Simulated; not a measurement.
# Na3ScF6 (P2_1/c): the host for defect calculations

Before any defect goes in: Na3ScF6 (P2_1/c) at rest, and how it screens a charge.

Main program and level: unnamed code; plane-wave PAW DFT, LDA; relaxation of the host's cell and atoms, in the first sound run; inputs show where later runs differ.

Report form: the programs' logs are mostly left out.

## Step 1: Starting point

It takes space group P2_1/c (No. 14, monoclinic). Conventional cell: a = 5.518 Å, b = 5.781 Å, c = 9.639 Å, α = 90.00°, β = 123.76°, γ = 90.00°. Na has 7 F at 2.28 to 2.73 Å nearest. Nearest to Na lie 6 F at 2.20 to 2.30 Å. Nearest to Sc lie 6 F at 2.01 to 2.03 Å. F has 1 Sc at 2.03 Å and 3 Na at 2.27 to 2.53 Å nearest. Nearest to F lie 1 Sc at 2.01 Å and 4 Na at 2.20 to 2.73 Å. Nearest to F lie 1 Sc at 2.03 Å and 3 Na at 2.28 to 2.31 Å. Farther neighbours and most contacts between anions are not listed.

## Step 2: Host cell relaxation

Cell and atoms are relaxed together, until forces and stress fall under their thresholds.

File cell/input.yaml:

```yaml
crystal:
  lattice:
    - [5.5180584, 0.0, 0.0]
    - [0.0, 5.7812483, 0.0]
    - [-5.3564739, 0.0, 8.0141898]
  atoms:
    - { symbol: Na, position: [0.27858713, 0.43967276, 0.25909817] }
    - { symbol: Na, position: [0.72141287, 0.93967276, 0.24090183] }
    - { symbol: Na, position: [0.72141287, 0.56032724, 0.74090183] }
    - { symbol: Na, position: [0.27858713, 0.06032724, 0.75909817] }
    - { symbol: Na, position: [0.5, 0.5, 0.0] }
    - { symbol: Na, position: [0.5, 0.0, 0.5] }
    - { symbol: Sc, position: [0.0, 0.5, 0.5] }
    - { symbol: Sc, position: [0.0, 0.0, 0.0] }
    - { symbol: F, position: [0.25221829, 0.7881092, 0.58022073] }
    - { symbol: F, position: [0.74778171, 0.2881092, 0.91977927] }
    - { symbol: F, position: [0.74778171, 0.2118908, 0.41977927] }
    - { symbol: F, position: [0.25221829, 0.7118908, 0.08022073] }
    - { symbol: F, position: [0.64438615, 0.67945273, 0.4444967] }
    - { symbol: F, position: [0.35561385, 0.17945273, 0.0555033] }
    - { symbol: F, position: [0.35561385, 0.32054727, 0.5555033] }
    - { symbol: F, position: [0.64438615, 0.82054727, 0.9444967] }
    - { symbol: F, position: [0.89601405, 0.93103807, 0.7666268] }
    - { symbol: F, position: [0.10398595, 0.43103807, 0.7333732] }
    - { symbol: F, position: [0.10398595, 0.06896193, 0.2333732] }
    - { symbol: F, position: [0.89601405, 0.56896193, 0.2666268] }
basis:
  ecutwfc: 420
  xc_grid: 2
hamiltonian:
  xc: lda
kpoints:
  mp_grid: { grid: [6, 5, 4] }
scf:
  occupations: { method: fixed }
  max_iter: 100
relax:
  f_tol: 0.005
  max_steps: 60
  cell: {}
output:
  forces: true
  stress: true
checkpoint:
  write: "../cell.run"
  compress: false
  write_wavefunctions: false
  write_every: 100000
```

Launch:

```sh
> dft run input.yaml --threads 4 --pin off --max-ram 7536MiB --backend cpu --events-out ev --progress --plain --runs-dir out
```

The job ended after 2.2 min (4 threads of Arm Neoverse V1, shared host; peak memory 1.3 GiB; 8.8 min of CPU time).

Step by step:

| step | energy less that of the first step (eV) | largest force component (eV/Å) | pressure (GPa) | volume (Å³) |
| --- | --- | --- | --- | --- |
| 1 | 0.0000 | 0.3337 | -3.94 | 255.66 |
| 2 | -0.1558 | 0.0531 | -1.50 | 249.39 |
| 3 | -0.2043 | 0.0219 | 0.04 | 244.32 |
| 4 | -0.2056 | 0.0054 | 0.01 | 244.14 |
| 5 | -0.2056 | 0.0043 | 0.01 | 244.18 |
| 6 | -0.1625 | 0.0043 | -0.35 | 244.18 |
| 7 | -0.1711 | 0.0015 | -0.01 | 242.77 |
| 8 | -0.1640 | 0.0015 | -0.04 | 242.77 |
| 9 | -0.1648 | 0.0002 | 0.00 | 242.62 |
| 10* | -0.1640 | 0.0002 | 0.00 | 242.62 |

Relaxation steps marked * repeat the geometry before them on a plane-wave basis chosen anew for their cell, so energy and pressure can jump there. The log counts 3 steps on a newly chosen plane-wave basis, not all of them marked here; energy and pressure can jump at such steps.

Forces are held to the 4 operations that the run works with; a distortion that breaks them can't arise in this run.

| cell as run | before | after | change |
| --- | --- | --- | --- |
| a (Å) | 5.518 | 5.427 | -1.7 % |
| b (Å) | 5.781 | 5.688 | -1.6 % |
| c (Å) | 9.639 | 9.447 | -2.0 % |
| β (°) | 123.76 | 123.70 | -0.0 % |
| volume (Å³/atom) | 12.78 | 12.13 | -5.1 % |

The atoms that moved most (Å, as changes of fractional coordinates times the final cell):

| atom | dx | dy | dz | length |
| --- | --- | --- | --- | --- |
| F11 | -0.007 | 0.009 | -0.015 | 0.019 |
| F10 | -0.007 | -0.009 | -0.015 | 0.019 |
| F9 | 0.007 | -0.009 | 0.015 | 0.019 |
| F12 | 0.007 | 0.009 | 0.015 | 0.019 |
| F17 | 0.011 | -0.004 | -0.002 | 0.012 |
| F20 | 0.011 | 0.004 | -0.002 | 0.012 |
| F18 | -0.011 | -0.004 | 0.002 | 0.012 |
| F19 | -0.011 | 0.004 | 0.002 | 0.012 |

This step gave:

```yaml
pressure: -0.003620 GPa
```

The relaxation ends with a largest force component of 2.2e-4 eV/Å and a pressure of 0.00 GPa.

## Step 3: Dielectric tensors of the host

The response to a uniform electric field gives the electronic dielectric tensor.

This step: plane-wave PAW DFPT, PBEsol; dielectric tensors, Born charges and zone-centre modes of the host.

File eps/input.yaml:

```yaml
crystal:
  lattice:
    - [5.426736436, 0.0, 0.0090172944]
    - [0.0, 5.6882105763, 0.0]
    - [-5.2547297747, 0.0, 7.8509538442]
  atoms:
    - { symbol: Na, position: [0.2804650505, 0.439021999, 0.2603095678] }
    - { symbol: Na, position: [0.7195349495, 0.939021999, 0.2396904322] }
    - { symbol: Na, position: [0.7195349495, 0.560978001, 0.7396904322] }
    - { symbol: Na, position: [0.2804650505, 0.060978001, 0.7603095678] }
    - { symbol: Na, position: [0.5, 0.5, 0.0] }
    - { symbol: Na, position: [0.5, 0.0, 0.5] }
    - { symbol: Sc, position: [0.0, 0.5, 0.5] }
    - { symbol: Sc, position: [0.0, 0.0, 0.0] }
    - { symbol: F, position: [0.2554210564, 0.7865473179, 0.5821090234] }
    - { symbol: F, position: [0.7445789436, 0.2865473179, 0.9178909766] }
    - { symbol: F, position: [0.7445789436, 0.2134526821, 0.4178909766] }
    - { symbol: F, position: [0.2554210564, 0.7134526821, 0.0821090234] }
    - { symbol: F, position: [0.6452792914, 0.6806253051, 0.4444533505] }
    - { symbol: F, position: [0.3547207086, 0.1806253051, 0.0555466495] }
    - { symbol: F, position: [0.3547207086, 0.3193746949, 0.5555466495] }
    - { symbol: F, position: [0.6452792914, 0.8193746949, 0.9444533505] }
    - { symbol: F, position: [0.8977070234, 0.9302749847, 0.7663221364] }
    - { symbol: F, position: [0.1022929766, 0.4302749847, 0.7336778636] }
    - { symbol: F, position: [0.1022929766, 0.0697250153, 0.2336778636] }
    - { symbol: F, position: [0.8977070234, 0.5697250153, 0.2663221364] }
basis:
  ecutwfc: 420
hamiltonian:
  xc: pbesol
kpoints:
  mp_grid: { grid: [5, 4, 3] }
scf:
  occupations: { method: fixed }
  max_iter: 100
phonons:
  method: dfpt
  dielectric: true
  rigid_motions: translations
```

Wall time 21 min (4 threads); peak memory 5.2 GiB; 79 min of CPU time.

Electronic dielectric tensor:

```
2.12 0.00 0.01
0.00 2.10 0.00
0.01 0.00 2.11
```

Static dielectric tensor:

```
 7.51  0.00 -5.63
 0.00  7.03  0.00
-5.63  0.00 29.10
```

The principal values of the electronic dielectric tensor are 2.10, 2.11 and 2.13. The principal values of the static dielectric tensor are 6.13, 7.03 and 30.48.

## Step 4: Defect free supercell on its symmetric sites

This cell, the one that will hold the defects, is built from the relaxed host. It is run at the k-points of the defect runs; forces that show here come from the change of settings, chiefly the coarser sampling.

This step: plane-wave PAW DFT, LDA; single point of the defect-free supercell.

System of this step: Na3ScF6 (P2_1/c). The cell holds 80 atoms: 24 Na, 8 Sc and 48 F. Cell: a = 14.420 Å, b = 9.704 Å, c = 14.420 Å, α = 131.2°, β = 133.5°, γ = 78.7°.

File pristine.point/input.yaml:

```yaml
crystal:
  lattice:
    - [-10.6814662108, 5.6882105763, 7.8419365498]
    - [0.1720066613, -5.6882105763, 7.8599711386]
    - [10.6814662108, 5.6882105763, -7.8419365498]
  atoms:
    - { symbol: Na, position: [0.3496657834, 0.2703873092, 0.3597435248] }
    - { symbol: Na, position: [0.3496657834, 0.7703873092, 0.8597435248] }
    - { symbol: Na, position: [0.8496657834, 0.2703873092, 0.8597435248] }
    - { symbol: Na, position: [0.8496657834, 0.7703873092, 0.3597435248] }
    - { symbol: Na, position: [0.0893562156, 0.4796126908, 0.3292784742] }
    - { symbol: Na, position: [0.0893562156, 0.9796126908, 0.8292784742] }
    - { symbol: Na, position: [0.5893562156, 0.4796126908, 0.8292784742] }
    - { symbol: Na, position: [0.5893562156, 0.9796126908, 0.3292784742] }
[... 68 atom lines left out ...]
    - { symbol: F, position: [0.4180235759, 0.0820145799, 0.2337160194] }
    - { symbol: F, position: [0.4180235759, 0.5820145799, 0.7337160194] }
    - { symbol: F, position: [0.9180235759, 0.0820145799, 0.7337160194] }
    - { symbol: F, position: [0.9180235759, 0.5820145799, 0.2337160194] }
basis:
  ecutwfc: 420
  xc_grid: 2
hamiltonian:
  xc: lda
kpoints:
  mp_grid: { grid: [1, 1, 1] }
scf:
  occupations: { method: fermi_dirac, width: 0.01 }
  max_iter: 80
output:
  forces: true
checkpoint:
  write: "../pristine.point.run"
  compress: false
  write_wavefunctions: false
  write_every: 100000
```

Run time: 10 s. Hardware: 4 threads; peak memory 1.4 GiB; 38 s of CPU time.

## Step 5: Defect free supercell relaxed from displaced atoms

This step: plane-wave PAW DFT, LDA; relaxation of the defect-free supercell from random displacements, a test of the host's stability.

pristine.rattled/input.yaml, as its differences from pristine.point/input.yaml of step 4:

```diff
@@ -98,4 +98,8 @@
   forces: true
+relax:
+  f_tol: 0.01
+  max_steps: 120
+  random_displacement: { amplitude: 0.08, seed: 4277 }
 checkpoint:
-  write: "../pristine.point.run"
+  write: "../pristine.rattled.run"
   compress: false
```

Run time: 39 s. Hardware: 4 threads; peak memory 1.4 GiB; 2.4 min of CPU time.

Step by step:

| step | energy less that of the first step (eV) | largest force component (eV/Å) |
| --- | --- | --- |
| 1 | 0.0000 | 2.6234 |
| 2 | -1.2108 | 1.3520 |
| 3 | -1.8040 | 0.0248 |
| 4 | -1.8040 | 0.0247 |
| 5 | -1.8065 | 0.0028 |

The atoms that moved most (Å, from the sites as typed, ahead of the random displacement, the mean shift of all atoms taken out):

| atom | dx | dy | dz | length |
| --- | --- | --- | --- | --- |
| F61 | -0.008 | 0.010 | 0.011 | 0.017 |
| F54 | -0.008 | 0.010 | 0.009 | 0.015 |
| F49 | -0.006 | -0.009 | 0.009 | 0.014 |
| F64 | -0.007 | 0.008 | 0.007 | 0.013 |
| Na9 | 0.005 | -0.002 | -0.009 | 0.011 |
| Na7 | 0.003 | 0.001 | -0.009 | 0.010 |
| F48 | 0.002 | 0.006 | 0.006 | 0.009 |
| F55 | -0.006 | 0.005 | 0.001 | 0.008 |

The relaxation ends 23 meV an atom lower than the displaced start, with a largest force component of 0.0028 eV/Å.

## Step 6: Results

```yaml
primitive_cell_vectors_lengths: 5.427, 5.688, 9.447 Å
electronic_dielectric_constant: principal values (2.10, 2.11, 2.13)
static_dielectric_constant: principal values (6.13, 7.03, 30.48)
gap_on_the_k_mesh_of_the_response_run_pbesol: 7.33 eV
symmetric_supercell_less_the_displaced_and_relaxed_one: 0.000 eV
```

Step 5: The energy fell by 1.806 eV from the randomly displaced start; against the sites as typed, F61 ends farthest off, by 0.02 Å, once the mean shift is taken out. The displaced cell ends within 0.01 eV of the symmetric one, so no lower structure shows in this supercell. The k-mesh can miss the band edges, so this gap is an upper bound at this level. All at zero temperature.

[Logs are printed without paths, hosts, clocks, repeated set-up lines and the standing remarks that a program may print on its own settings, such as how far it seeks lower states.]

[Hosts, paths, dates, database ids (printed as entryN), source tags and the programs' standing remarks are cut or masked in the printed files.]

[Runs of the host that timed out are not shown.]

[For some hosts the program warned that the k-mesh of the response run may be too coarse for force constants and the static dielectric constant; such warnings are not always shown.]
